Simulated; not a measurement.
## AlN (P6_3mc):C_N, thermodynamic levels from a 72-atom cell

Charge states of C_N in AlN (P6_3mc), set against the band edges. Model: a cell of 72 host atoms with 1 N taken out and 1 C put in.

Main program and level: unnamed code; place-levels on HSE06 runs: charge-transition levels and formation energies with image-charge correction and potential alignment at the atomic sites; PAW set soft_1.

In doubt: the hybrid run may have settled on a false gap or state (in some of the runs), so the values of those runs are not to be relied on.

## Step 1: Starting point

The cell holds 72 atoms: 36 Al, 35 N and 1 C. Its edges and angles: a = 9.341 Å, b = 9.341 Å, c = 9.967 Å, α = 90.0°, β = 90.0°, γ = 120.0°. It derives from AlN (space group P6_3mc). Nearest the centre at fractional (0.556, 0.444, 0.440): C35 at 0.00 Å, Al26 at 1.89 Å, Al58 at 1.89 Å, Al34 at 1.89 Å, Al33 at 1.90 Å, N28 at 3.07 Å, N32 at 3.07 Å, N60 at 3.07 Å.

As a file:

```xyz
72
Lattice="9.3408 0.0000 0.0000 -4.6704 8.0894 0.0000 0.0000 0.0000 9.9674" Properties=species:S:1:pos:R:3 pbc="T T T"
Al    1.5568    0.8988    2.4870
Al    0.0000    1.7976    4.9789
N     1.5568    0.8988    4.3904
N     0.0000    1.7976    1.8986
Al    1.5568    0.8988    7.4707
Al    0.0000    1.7976    9.9625
N     1.5568    0.8988    9.3741
N     0.0000    1.7976    6.8823
Al    0.0000    3.5953    2.4870
Al   -1.5568    4.4941    4.9789
N     0.0000    3.5953    4.3904
N    -1.5568    4.4941    1.8986
Al    0.0000    3.5953    7.4707
Al   -1.5568    4.4941    9.9625
N     0.0000    3.5953    9.3741
N    -1.5568    4.4941    6.8823
Al   -1.5568    6.2917    2.4870
Al   -3.1136    7.1906    4.9789
N    -1.5568    6.2917    4.3904
N    -3.1136    7.1906    1.8986
Al   -1.5568    6.2917    7.4707
Al   -3.1136    7.1906    9.9625
N    -1.5568    6.2917    9.3741
N    -3.1136    7.1906    6.8823
Al    4.6704    0.8988    2.4870
Al    3.1136    1.7976    4.9789
N     4.6704    0.8988    4.3904
N     3.1136    1.7976    1.8986
Al    4.6704    0.8988    7.4707
Al    3.1136    1.7976    9.9625
N     4.6704    0.8988    9.3741
N     3.1136    1.7976    6.8823
Al    3.1136    3.5953    2.4870
Al    1.5568    4.4941    4.9789
C     3.1136    3.5953    4.3904
N     1.5568    4.4941    1.8986
Al    3.1136    3.5953    7.4707
Al    1.5568    4.4941    9.9625
N     3.1136    3.5953    9.3741
N     1.5568    4.4941    6.8823
Al    1.5568    6.2917    2.4870
Al    0.0000    7.1906    4.9789
N     1.5568    6.2917    4.3904
N     0.0000    7.1906    1.8986
Al    1.5568    6.2917    7.4707
Al    0.0000    7.1906    9.9625
N     1.5568    6.2917    9.3741
N     0.0000    7.1906    6.8823
Al    7.7840    0.8988    2.4870
Al    6.2272    1.7976    4.9789
N     7.7840    0.8988    4.3904
N     6.2272    1.7976    1.8986
Al    7.7840    0.8988    7.4707
Al    6.2272    1.7976    9.9625
N     7.7840    0.8988    9.3741
N     6.2272    1.7976    6.8823
Al    6.2272    3.5953    2.4870
Al    4.6704    4.4941    4.9789
N     6.2272    3.5953    4.3904
N     4.6704    4.4941    1.8986
Al    6.2272    3.5953    7.4707
Al    4.6704    4.4941    9.9625
N     6.2272    3.5953    9.3741
N     4.6704    4.4941    6.8823
Al    4.6704    6.2917    2.4870
Al    3.1136    7.1906    4.9789
N     4.6704    6.2917    4.3904
N     3.1136    7.1906    1.8986
Al    4.6704    6.2917    7.4707
Al    3.1136    7.1906    9.9625
N     4.6704    6.2917    9.3741
N     3.1136    7.1906    6.8823
```

Known beforehand: the electronic dielectric constant, (4.49, 4.49, 4.72), and the static one, (8.15, 8.15, 9.65), computed on the host (DFPT, PBEsol, on the r2SCAN cell), and a cell off the functional's own equilibrium shifts the ionic part.

The cell's shortest repeat is 9.3 Å.

## Step 2: The runs of each charge state

A transition level is the Fermi level at which two charge states cost the same, so each charge needs its own total energy, at its own relaxed structure.

Each atom starts 0.04 Å or so off its site in a random direction: a symmetric start keeps its symmetry, and would miss off-centre moves and Jahn–Teller distortions. Forces are taken at one point at (¼, ¼, ¼). The cell holds 1 electron more than the neutral one, with a uniform background that keeps it neutral on the whole.

One of the inputs; charge, spin and start change from state to state.

Input file qm1.relax/input.yaml:

```yaml
crystal:
  lattice:
    - [3.11360731, 3.0e-08, 0.0]
    - [-1.55680368, 2.69646302, 0.0]
    - [0.0, 0.0, 4.98367666]
  atoms:
    - { symbol: Al, position: [0.666667, 0.333333, 0.499034] }
    - { symbol: Al, position: [0.333333, 0.666667, 0.999034] }
    - { symbol: "N", position: [0.666667, 0.333333, 0.880966] }
    - { symbol: "N", position: [0.333333, 0.666667, 0.380966] }
  supercell: [3, 3, 2]
  defects: [{ substitution: { at: 34, symbol: C } }]
total_charge: -1
basis:
  ecutwfc: 420
  xc_grid: 2
hamiltonian:
  xc: pbesol
  pseudopotentials: { kind: paw, paw: { folder: soft_1 }, xc_functional: pbe }
kpoints:
  mp_grid: { grid: [1, 1, 1], shift: [0.25, 0.25, 0.25] }
scf:
  occupations: { method: fixed }
  max_iter: 60
output:
  forces: true
  charged_corrections:
    epsilon: [4.49, 4.49, 4.72]
    static_epsilon: [8.15, 8.15, 9.65]
    defect_position: [0.555556, 0.444444, 0.440482]
relax:
  f_tol: 0.02
  max_steps: 60
  random_displacement: { amplitude: 0.04, seed: 2830 }
checkpoint:
  write: "../qm1.relax.run"
  compress: false
  write_wavefunctions: true
  write_every: 100000
```

Launch:

```sh
dft run input.yaml --threads 8 --pin off --max-ram 18841MiB --backend cpu --events-out ev --progress --plain --runs-dir out
```

Exact exchange opens the gap and lessens the self-interaction that spreads bound carriers; this run is a single point, since a relaxation would cost many times more.

The run of this state that the levels use, under HSE06:

Input file qm1.hyb/input.yaml:

```yaml
crystal:
  checkpoint: "../qm1.relax.run"
  host: checkpoint
total_charge: -1
basis:
  ecutwfc: 420
  xc_grid: 2
hamiltonian:
  xc: hse06
  pseudopotentials: { kind: paw, paw: { folder: soft_1 } }
kpoints:
  mp_grid: { grid: [1, 1, 1] }
scf:
  occupations: { method: fixed }
  max_iter: 60
output:
  forces: true
  charged_corrections:
    epsilon: [4.49, 4.49, 4.72]
    static_epsilon: [8.15, 8.15, 9.65]
    defect_position: [0.555556, 0.444444, 0.440482]
  eigenvalues: true
  eigenstates: { localisation: true }
  populations: true
checkpoint:
  read: "../qm1.relax.run"
  write: "../qm1.hyb.run"
  compress: false
  write_wavefunctions: false
  write_every: 100000
```

Relaxations under PBEsol at one point at (¼, ¼, ¼); times on 8 threads of Arm Neoverse V2, shared host:

| charge | moment (μB) | occupations | outcome | steps | largest displacement against the far atoms (Å) | time |
| --- | --- | --- | --- | --- | --- | --- |
| −1 | 0 | fixed | converged | 5 | 0.07 | 15 s |
| 0 | 1 | fixed | converged | 7 | 0.08 | 47 s |

Single points under HSE06 at the zone centre alone; times on 8 threads of Arm Neoverse V2, shared host:

| charge | moment (μB) | occupations | outcome | time |
| --- | --- | --- | --- | --- |
| −1 | 0 | fixed | converged | 30 s |
| 0 | 1 | fixed | converged | 97 s |

Distances (Å) from C35 to the nearest atoms after relaxation with PBEsol:

| charge | moment (μB) | 1. | 2. | 3. | 4. | 5. | 6. |
| --- | --- | --- | --- | --- | --- | --- | --- |
| −1 | 0 | Al 1.89 | Al 1.89 | Al 1.89 | Al 1.91 | Al 2.99 | N 3.09 |
| 0 | 1 | Al 1.92 | Al 1.93 | Al 1.93 | Al 2.02 | Al 2.97 | N 3.02 |

## Step 3: Levels against the band edges, PBEsol, the zone centre alone

PBEsol on the same structure is run to see how far the result rests on the functional, though not on the errors that semilocal functionals share.

Input file qm1.gamma/input.yaml:

```yaml
crystal:
  checkpoint: "../qm1.relax.run"
  host: checkpoint
total_charge: -1
basis:
  ecutwfc: 420
  xc_grid: 2
hamiltonian:
  xc: pbesol
  pseudopotentials: { kind: paw, paw: { folder: soft_1 }, xc_functional: pbe }
kpoints:
  mp_grid: { grid: [1, 1, 1] }
scf:
  occupations: { method: fixed }
  max_iter: 60
output:
  forces: true
  charged_corrections:
    epsilon: [4.49, 4.49, 4.72]
    static_epsilon: [8.15, 8.15, 9.65]
    defect_position: [0.555556, 0.444444, 0.440482]
  eigenvalues: true
checkpoint:
  read: "../qm1.relax.run"
  write: "../qm1.gamma.run"
  compress: false
  write_wavefunctions: false
  write_every: 100000
```

Wall time 2.7 s (8 threads of Arm Neoverse V2, shared host); peak memory 0.86 GiB.

Input file levels.gamma.yaml:

```yaml
host:
  run: host.gamma.run
states: [qm1.gamma.run, q0_M1.gamma.run]
geometry_from:
  qm1.gamma.run: qm1.relax.run
  q0_M1.gamma.run: q0_M1.relax.run
  host.gamma.run: host.relax.run
chemical_potentials:
  "N":
    energy: -378.476431
    dataset: "<sha256 of the dataset>"
  C:
    energy: -246.668769
    dataset: "<sha256 of the dataset>"
```

Launch:

```sh
dft place-levels levels.gamma.yaml -- --threads 8 --pin off --max-ram 18841MiB
```

Numbers of over 12 decimals in the logs are rounded to 6 here.

Log:

```text
(0/-1) 0.904 eV above the valence edge, 3.175 eV under the conduction edge
formation energy of charge 0: +5.145 eV with the Fermi level at the valence edge
formation energy of charge -1: +6.048 eV with the Fermi level at the valence edge
  edges by pbesol, gap 4.079 eV; the host is sampled to repeats of 9.34 Å
[... the lines on each state left out ...]
```

The job ended after 0.13 s (8 threads).

Under PBEsol the gap is 4.08 eV, (0/−1) 0.90 eV.

## Step 4: Levels against the band edges, PBEsol, one point at (¼, ¼, ¼)

The energy is taken again at one point at (¼, ¼, ¼), on the same structure.

qm1.quarter/input.yaml, as its differences from qm1.gamma/input.yaml of step 3:

```diff
@@ -11,3 +11,3 @@
 kpoints:
-  mp_grid: { grid: [1, 1, 1] }
+  mp_grid: { grid: [1, 1, 1], shift: [0.25, 0.25, 0.25] }
 scf:
@@ -22,5 +22,7 @@
   eigenvalues: true
+  eigenstates: { localisation: true }
+  populations: true
 checkpoint:
   read: "../qm1.relax.run"
-  write: "../qm1.gamma.run"
+  write: "../qm1.quarter.run"
   compress: false
```

Run time: 3.5 s. Hardware: 8 threads; peak memory 1.2 GiB.

Input file levels.quarter.yaml:

```yaml
host:
  run: host.quarter.run
states: [qm1.quarter.run, q0_M1.quarter.run]
geometry_from:
  qm1.quarter.run: qm1.relax.run
  q0_M1.quarter.run: q0_M1.relax.run
  host.quarter.run: host.relax.run
chemical_potentials:
  "N":
    energy: -378.476431
    dataset: "<sha256 of the dataset>"
  C:
    energy: -246.668769
    dataset: "<sha256 of the dataset>"
```

Launch:

```sh
dft place-levels levels.quarter.yaml -- --threads 8 --pin off --max-ram 18841MiB
```

Log:

```text
(0/-1) 0.902 eV above the valence edge, 3.206 eV under the conduction edge
formation energy of charge 0: +5.087 eV with the Fermi level at the valence edge
formation energy of charge -1: +5.989 eV with the Fermi level at the valence edge
  edges by pbesol, gap 4.109 eV; the host is sampled to repeats of 13.66 Å
[... the lines on each state left out ...]
```

Wall time 0.13 s (8 threads).

Under PBEsol the gap is 4.11 eV, (0/−1) 0.90 eV; the stage before (PBEsol, at other k-points) gave a gap of 4.08 eV and levels within 0.00 eV of these.

## Step 5: Placing the levels, PBEsol, a 2×2×2 shifted mesh

The energy is taken again at a 2×2×2 shifted mesh, on the same structure.

qm1.mesh/input.yaml, as its differences from qm1.quarter/input.yaml of step 4:

```diff
@@ -11,3 +11,3 @@
 kpoints:
-  mp_grid: { grid: [1, 1, 1], shift: [0.25, 0.25, 0.25] }
+  mp_grid: { grid: [2, 2, 2], shift: [0.5, 0.5, 0.5] }
 scf:
@@ -22,7 +22,5 @@
   eigenvalues: true
-  eigenstates: { localisation: true }
-  populations: true
 checkpoint:
   read: "../qm1.relax.run"
-  write: "../qm1.quarter.run"
+  write: "../qm1.mesh.run"
   compress: false
```

The job ended after 17 s (8 threads; peak memory 3.1 GiB).

Input file levels.mesh.yaml:

```yaml
host:
  run: host.mesh.run
states: [qm1.mesh.run, q0_M1.mesh.run]
geometry_from:
  qm1.mesh.run: qm1.relax.run
  q0_M1.mesh.run: q0_M1.relax.run
  host.mesh.run: host.relax.run
chemical_potentials:
  "N":
    energy: -378.476431
    dataset: "<sha256 of the dataset>"
  C:
    energy: -246.668769
    dataset: "<sha256 of the dataset>"
```

Launch:

```sh
dft place-levels levels.mesh.yaml -- --threads 8 --pin off --max-ram 18841MiB
```

Log:

```text
(0/-1) 0.892 eV above the valence edge, 3.210 eV under the conduction edge
formation energy of charge 0: +5.112 eV with the Fermi level at the valence edge
formation energy of charge -1: +6.004 eV with the Fermi level at the valence edge
  edges by pbesol, gap 4.101 eV; the host is sampled to repeats of 18.68 Å
[... the lines on each state left out ...]
```

Run time: 0.13 s. Hardware: 8 threads.

Under PBEsol the gap is 4.10 eV, (0/−1) 0.89 eV; the stage before (PBEsol, at other k-points) gave a gap of 4.11 eV and levels within 0.01 eV of these.

## Step 6: Levels against the band edges, HSE06

A charged cell interacts with its images and the background, and its potential has another zero than the host's. place-levels removes the first by a point-charge model, screened by the static dielectric constant since the ions have relaxed around the charge, and the second by comparing potentials at atoms far from the defect.

The host is a run of the defect-free crystal in the same cutoffs, grids and k-points, so that basis and sampling errors cancel in part in the differences. The host is run in a cell of 36 atoms on a matching mesh. Its band edges are searched through the zone by a band path, so the gap is smaller than, or equal to, that on the mesh. Chemical potentials are energies per atom of N (N2 molecule) and C (diamond), run with the same functional and cutoff. Carbon is taken as diamond, which semilocal functionals can put about 0.1 eV an atom over graphite.

Input file levels.hyb.yaml:

```yaml
host:
  run: host.hyb.run
states: [qm1.hyb.run, q0_M1.hyb.run]
geometry_from:
  qm1.hyb.run: qm1.relax.run
  q0_M1.hyb.run: q0_M1.relax.run
  host.hyb.run: host.relax.run
chemical_potentials:
  "N":
    energy: -383.845817
    dataset: "<sha256 of the dataset>"
  C:
    energy: -250.883537
    dataset: "<sha256 of the dataset>"
```

Launch:

```sh
dft place-levels levels.hyb.yaml -- --threads 8 --pin off --max-ram 18841MiB
```

Log:

```text
(0/-1) 1.650 eV above the valence edge, 3.901 eV under the conduction edge
formation energy of charge 0: +5.094 eV with the Fermi level at the valence edge
formation energy of charge -1: +6.744 eV with the Fermi level at the valence edge
  edges by hse06, gap 5.551 eV; the host is sampled to repeats of 9.34 Å
  the defect's cells are sampled to repeats of 9.34 Å, like sampling
  charge 0: +0.000 eV for its dipole among its images, +0.000 omitted
  charge -1: -33140.8907 eV with its correction of +0.260 eV, at epsilon [8.15, 8.15, 9.65], aligned at sites: +0.0024 eV, mean over 33 atomic sites at or beyond 4.67 Å from the host's site at [0.5553, 0.4447, 0.4404] by the defect at [0.5556, 0.4444, [...]
  of the host: (host) hybrid's levels can ripple along a path where its exchange mesh is coarse, and an extremum then takes the crest, of which none of its warnings tells: converge the edges in the exchange mesh (kpoints.mp_grid)
  of states[1] (q0_M1.hyb.run): its energy less the host's errs by more the larger the cell: their exchange is not summed between the same points (point_sum); [...]
  of states[0] (qm1.hyb.run): its energy less the host's errs by more the larger the cell: their exchange is not summed between the same points (point_sum); [...]
```

Elapsed: 0.14 s, on 8 threads.

Under HSE06 the gap is 5.55 eV, (0/−1) 1.65 eV; the stage before (PBEsol, at other k-points) gave a gap of 4.10 eV and levels within 0.76 eV of these.

Levels between the charges placed, in eV above the valence top:

|  | gap (eV) | (0/−1) |
| --- | --- | --- |
| HSE06 | 5.55 | 1.65 |

Corrections by state:

| charge | moment (μB) | image terms and alignment (eV) | band filling (eV) | ε used | over the lowest of its charge, as the program ranks them, band filling apart (eV) |
| --- | --- | --- | --- | --- | --- |
| 0 | 1.0 | 0.000 | - | - | 0.000 |
| −1 | 0.0 | 0.260 | - | principal values (8.15, 8.15, 9.65) | 0.000 |

From the program's caveats on the states, each cut to its opening words:

- charge 0 (1 μB), −1: its energy less the host's errs by more the larger the cell: their exchange is not summed between the same points
- charge 0 (1 μB), −1: its only k-point is the zone centre, where a defect's energies can be off by tenths of an eV or more
- charge 0 (1 μB): flagged: stability check not made
- charge −1: how wide its charge is, is not read beside other atoms or cores, and a band state would take no correction

Chemical potentials of the elements' reference phases, run alike. Formation energy by charge state (elemental references; gap 5.55 eV):

| charge | at valence top (eV) | at conduction bottom (eV) | correction included (eV) |
| --- | --- | --- | --- |
| 0 | 5.09 | 5.09 | 0.00 |
| −1 | 6.74 | 1.19 | 0.26 |

(Fermi level (eV), lowest formation energy (eV)): (0.00, 5.09), (0.50, 5.09), (1.01, 5.09), (1.51, 5.09), (2.02, 4.73), (2.52, 4.22), (3.03, 3.71), (3.53, 3.21), (4.04, 2.71), (4.54, 2.20), (5.05, 1.70), (5.55, 1.19)

## Step 7: Levels against the band edges, HSE06

The energy is taken again at one point at (¼, ¼, ¼), on the same structure.

Input file qm1.hybq/input.yaml:

```yaml
crystal:
  checkpoint: "../qm1.relax.run"
  host: checkpoint
total_charge: -1
basis:
  ecutwfc: 420
  xc_grid: 2
hamiltonian:
  xc: hse06
  pseudopotentials: { kind: paw, paw: { folder: soft_1 } }
kpoints:
  mp_grid: { grid: [1, 1, 1], shift: [0.25, 0.25, 0.25] }
scf:
  occupations: { method: fixed }
  max_iter: 60
output:
  forces: true
  charged_corrections:
    epsilon: [4.49, 4.49, 4.72]
    static_epsilon: [8.15, 8.15, 9.65]
    defect_position: [0.555556, 0.444444, 0.440482]
  eigenvalues: true
checkpoint:
  read: "../qm1.relax.run"
  write: "../qm1.hybq.run"
  compress: false
  write_wavefunctions: false
  write_every: 100000
```

It took 60 s on 8 threads; peak memory 2.1 GiB; 7.5 min of CPU time.

Input file levels.hybq.yaml:

```yaml
host:
  run: host.hybq.run
  levels_from: { run: edges.hybq.run }
states: [qm1.hybq.run, q0_M1.hybq.run]
geometry_from:
  qm1.hybq.run: qm1.relax.run
  q0_M1.hybq.run: q0_M1.relax.run
  host.hybq.run: host.relax.run
chemical_potentials:
  "N":
    energy: -383.845817
    dataset: "<sha256 of the dataset>"
  C:
    energy: -250.883537
    dataset: "<sha256 of the dataset>"
```

Launch:

```sh
dft place-levels levels.hybq.yaml -- --threads 8 --pin off --max-ram 18841MiB
```

Log:

```text
Error: host: (host) mesh that the exchange of the run that gives the edges (the host's, or that of levels_from where one is named) is summed over does not fold onto the defect's, so that its edges are of another exchange supercell than the defect's energies [...]
```

Wall time 0.12 s (8 threads).

The input was rejected at the start.

The program's message: “Error: host: (host) mesh that the exchange of the run that gives the edges (the host's, or that of levels_from where one is named) is summed over does not fold onto the defect's, so that its edges are …”

## Step 8: Cost and result

Levels between neighbouring charges, in eV above each run's own valence top:

|  | gap (eV) | (0/−1) | CPU time a state at this stage (restarts are quicker than cold starts) |
| --- | --- | --- | --- |
| PBEsol, zone centre alone | 4.08 | 0.90 | 29 s |
| PBEsol, (¼, ¼, ¼) | 4.11 | 0.90 | 46 s |
| PBEsol, 2×2×2 shifted mesh | 4.10 | 0.89 | 3.4 min |
| HSE06 on PBEsol structures, zone centre alone | 5.55 | 1.65 | 7.5 min |

## Step 9: Outcome

```
gap of the host                                                             : 5.55 eV (HSE06)
level (0/minus 1)                                                           : 1.65 eV above the valence top
lowest of the charges placed, just above the valence top (0.02 eV)          : 0
lowest of the charges placed, just below the conduction bottom (0.02 eV)    : −1
lowest formation energy at mid-gap of the charges run, elemental references : 3.97 eV
```

What this shows: Of the charges placed (−1 and 0), the lowest changes at 1.65 eV (0/−1) above the valence top, in a gap of 5.55 eV. Charges above 0 and below −1 were not placed, so these runs say nothing of levels that involve them. States placed: 0 at 1 μB; −1 at 0 μB. Other spin states or structures, where not listed, weren't placed. C is taken at its element; compounds, which aren't counted here, bound the chemical potentials and would shift these formation energies. Levels were also placed, and are left out here, under HSE06 at 1x1x1 shifted 0.25 0.25 0.25, since its band edges were read on a mesh that can miss them. At these k-points the host's energy lies 0.048 eV an atom over its dense-mesh value, so formation energies, which change the electron count of bands, can be off by tenths of an eV. What this leaves open: sampling at the zone centre alone can move energies of charged and open-shell states by tenths of an eV or more in cells of this size; where a gas molecule sets a chemical potential or the host's formation energy, its binding is uncorrected; the structures are those of PBEsol; force components of up to 0.50 eV/Å remain in a run at the final settings.

[Logs are printed without paths, hosts, clocks, repeated set-up lines and the standing remarks that a program may print on its own settings, such as how far it seeks lower states.]

[Hosts, paths, dates, database ids (printed as entryN), source tags and the programs' standing remarks are cut or masked in the printed files.]

[Where a table of states has a column of steps, it counts the stored structures, which are thinned; the runs took as many ionic steps or more.]

[A defect's name tells the site on which it was built; relaxed atoms can leave that site.]

[For some hosts the program warned that the k-mesh of the response run may be too coarse for force constants and the static dielectric constant; such warnings are not shown here.]
